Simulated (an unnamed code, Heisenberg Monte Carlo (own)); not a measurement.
**MnAlGe: the spin model worked by hand**

Given the computed couplings of MnAlGe, work out by hand what they imply, and check the program's own numbers.

Program: the unnamed code. Level of theory: PBE; plane-wave spin-polarised DFT, collinear, PAW, exchange couplings from one run's states; PAW set soft_1. Results are calculated unless marked as measured.

The experiments to compare with:

“2D‐Berry‐Curvature‐Driven Large Anomalous Hall Effect in Layered Topological Nodal‐Line MnAlGe” (2021, pmc:11469258) reports for MnAlGe, tetragonal ordered Cu2Sb-type (anti-PbFCl), by field-cooled magnetisation at 0.1 T along c (Bridgman-grown single crystal): ordering temperature (Curie temperature) about 503 K [Read from field-cooled magnetisation in 0.1 T, not zero field].

**1. The structure**

The structure is tetragonal, space group P4/nmm (No. 129). Conventional cell: a = 3.914 Å, b = 3.914 Å, c = 5.933 Å, α = 90.00°, β = 90.00°, γ = 90.00°. Mn has 4 Al at 2.54 Å and 4 Ge at 2.57 Å and 4 Mn at 2.77 Å nearest. Nearest to Al lie 4 Mn at 2.54 Å and 5 Ge at 2.65 to 2.77 Å. Nearest to Ge lie 4 Mn at 2.57 Å and 5 Al at 2.65 to 2.77 Å. Farther neighbours are not listed.

**2. What the run gave**

Contents of input.yaml:

```yaml
crystal:
  lattice:
    - [3.914, 0.0, 0.0]
    - [0.0, 3.914, 0.0]
    - [0.0, 0.0, 5.933]
  atoms:
    - { symbol: Mn, position: [0.0, 0.0, 0.0], spin: 1.8 }
    - { symbol: Mn, position: [0.5, 0.5, 0.0], spin: 1.8 }
    - { symbol: Al, position: [0.5, 0.0, 0.727] }
    - { symbol: Al, position: [0.0, 0.5, 0.273] }
    - { symbol: Ge, position: [0.5, 0.0, 0.28] }
    - { symbol: Ge, position: [0.0, 0.5, 0.72] }
magnetization:
  spin_polarized: true
kpoints:
  mp_grid: { grid: [8, 8, 8] }
  band_path:
    path:
      - [0.0, 0.0, 0.0]
      - [0.0, 0.5, 0.0]
      - [0.5, 0.5, 0.0]
      - [0.0, 0.0, 0.0]
      - [0.0, 0.0, 0.5]
      - [0.0, 0.5, 0.5]
      - [0.5, 0.5, 0.5]
    npoints: 11
hamiltonian:
  xc: pbe
  pseudopotentials: { kind: paw, paw: { folder: soft_1 } }
scf:
  occupations: { method: fermi_dirac, width: 0.05 }
  lower_state_search: "off"
output:
  write_bands: true
  eigenstates:
    nscf_kmesh: { grid: [10, 10, 6] }
    top_band: c64
    exchange_couplings: { magnetic: [{ species: Mn }] }
checkpoint:
  read: ground.run
```

The run is started by

```console
$ dft run input.yaml --threads 4 --pin off --max-ram 15360MiB --backend cpu --events-out ev --progress --plain --runs-dir out
```

Numbers of over 12 decimals in the logs are rounded to 6 here.

The log of the run:

```text
[...]
k-point 0 ↑: bands = [... 28 lower, 10.6110, 10.8387, 10.8856, 10.8856, 11.3838, 12.7217, 12.9795, 14.9881, ... 5 higher]
  k-point 1 ↑: bands = [... 28 lower, 10.6308, 10.6599, 10.8862, 10.8862, 11.3837, 12.7217, 13.2518, 14.5255, ... 5 higher]
  k-point 2 ↑: bands = [... 28 lower, 10.4527, 10.6806, 10.8907, 10.8907, 11.3836, 12.7217, 13.8092, 13.8092, ... 5 higher]
  k-point 74 ↓: bands = [... 28 lower, 10.9640, 10.9640, 12.5387, 12.5387, 13.0618, 13.0618, 14.1588, 14.1588, ... 5 higher]
[key lines of the parts left out:]
SCF converged after 2 iterations
Magnetization: 3.4394 μB (33.7197 up, 30.2803 down)
Free energy (F): -17463.745499 eV
Fermi energy:    12.264589 eV
```

Run time: 14 min. Hardware: 4 threads of Arm Neoverse V2, shared host; peak memory 2.6 GiB; 57 min of CPU time.

This run about the ferromagnetic state, at constrained moments, gave the couplings below. The convention is E = −Σ J_ij e_i·e_j over ordered pairs of unit vectors, so every pair counts twice and J > 0 favours parallel moments. The Mn atoms that carry the moments see the same couplings, so one of them stands for all; s is +1 for neighbours whose moment is parallel in this state and −1 for opposed ones.

| distance (Å) | neighbours z | s | J (meV) |
| --- | --- | --- | --- |
| 2.77 | 4 | +1 | 5.55 |
| 3.91 | 4 | +1 | 3.13 |
| 5.54 | 4 | +1 | -0.594 |
| 5.93 | 2 | +1 | -0.12 |
| 6.19 | 8 | +1 | 0.784 |
| 6.55 | 8 | +1 | -0.46 |
| 7.11 | 8 | +1 | 0.857 |
| 7.83 | 4 | +1 | -0.124 |
| 8.11 | 8 | +1 | 0.155 |

Shells beyond 8.11 Å are left out: from this cut on the running sum stays, over the next shells, within 2.5 % of the sum out to 11.7 Å, so closeness to the program's value is partly built in; the exercise shows the formula.

**3. Mean-field temperature**

In mean field each spin sees h = 2 J₀ m along its own direction, with J₀ = Σ z s J (the 2 comes from counting each pair twice). For classical unit spins m = coth x − 1/x with x = h/k_BT, which is x/3 for small x, so order sets in at k_BT = 2 J₀/3.

| distance (Å) | z × s × J | term (meV) | running J₀ (meV) | 2 J₀/3k_B (K) |
| --- | --- | --- | --- | --- |
| 2.77 | 4 × (+1) × (5.55) | 22.2 | 22.2 | 172 |
| 3.91 | 4 × (+1) × (3.13) | 12.5 | 34.7 | 269 |
| 5.54 | 4 × (+1) × (-0.594) | -2.38 | 32.3 | 250 |
| 5.93 | 2 × (+1) × (-0.12) | -0.24 | 32.1 | 248 |
| 6.19 | 8 × (+1) × (0.784) | 6.27 | 38.4 | 297 |
| 6.55 | 8 × (+1) × (-0.46) | -3.68 | 34.7 | 268 |
| 7.11 | 8 × (+1) × (0.857) | 6.86 | 41.6 | 321 |
| 7.83 | 4 × (+1) × (-0.124) | -0.496 | 41.1 | 318 |
| 8.11 | 8 × (+1) × (0.155) | 1.24 | 42.3 | 327 |

With k_B = 0.08617 meV/K: T = 2 × 42.30 / (3 × 0.08617) = 327 K. The program, summing all shells, gives 325 K.

**4. Energies of other orders**

The energy of a collinear order is −Σ z s J a spin, with the signs s of that order. Summed by program over every pair out to 11.7 Å, against the free energies of self-consistent runs at a smearing of 0.05 eV (meV a magnetic atom, above «ferro ++»; q in fractions of the reciprocal vectors of the smallest cell):

| typed order | from the couplings | self-consistent | largest moment (μB) |
| --- | --- | --- | --- |
| antiferro q=(0,0,1/2) +−+− | 7.77 | 7.25 | 1.75 |
| antiferro q=(0,1/2,1/2) +−+− | 38.8 | 78.2 | 1.96 |
| antiferro q=(1/2,1/2,1/2) +−+− | 52.5 | 125 | 1.72 |
| antiferro +− | 48.0 | 167 | 2.10 |
| antiferro q=(0,0,1/2) +−−+ | 71.4 | 216 | 1.97 |

**5. What came out**

* J₀ from the table: 42.3 meV
* mean-field temperature by hand: 327 K
* mean-field temperature of the program: 325 K

The table gives J₀ = 42.3 meV and a mean-field temperature of 327 K, 0.82 % from the program's value. Summed by distance, the neighbours at 2.77 Å support the order most, with 22.2 meV. The negative terms, 4 of 9, work against the order and lower J₀ by 6.79 meV together. The couplings miss the energies of the other orders by up to 71 %; leaving out the last 1 Å of pairs moves the sums by up to 0.915 meV. Fluctuations lower the estimate: 228 K by Tyablikov, 232 K by Monte Carlo (own code), smoothed heat-capacity peak and 254 K by its susceptibility peak, against 325 K in mean field.

To bear in mind: The temperatures are classical; quantum spins would order higher, so which level comes nearest to experiment can rest on a cancellation. On simple test lattices, Monte Carlo cells of this size put the heat-capacity peak about 5 % under the transition. This exercise is set only for crystals whose listed pairs give the program's mean-field value within 4 %, so that agreement is no test of the method. Temperatures are for classical spins of fixed length. The cell is a database entry; whether it is the phase that this substance takes at low temperature was not checked, so the results belong to this structure alone. The program's own search for lower states was off in the run that this rests on.

Calculation against experiment:

```
                quantity  measured  mean field, by hand      Tyablikov  Monte Carlo (own code), smoothed heat-capacity peak  its susceptibility peak
ordering temperature (K)       503        327 (-34.9 %)  228 (-54.7 %)                                        232 (-53.9 %)            254 (-49.4 %)
```

Measured values from pmc:11469258 (2021).

**Verdict.** For the ordering temperature, of the levels listed nearest comes mean field, by hand (-34.9 %, a clear miss) and farthest Tyablikov (-54.7 %, a clear miss). No cell relaxation is part of this session.

[Logs and program files are shortened in this print: banners, set-up blocks, solver, clock and traceback lines can be left out without a mark of their own.]

[Logs are printed without paths, hosts, clocks, repeated set-up lines and the standing remarks that a program may print on its own settings, such as how far it seeks lower states.]

[Hosts, paths, dates, database ids (printed as entryN), source tags and the programs' standing remarks are cut or masked in the printed files.]

[Where a cell is said to come from a database of computed structures, the database is the Materials Project.]
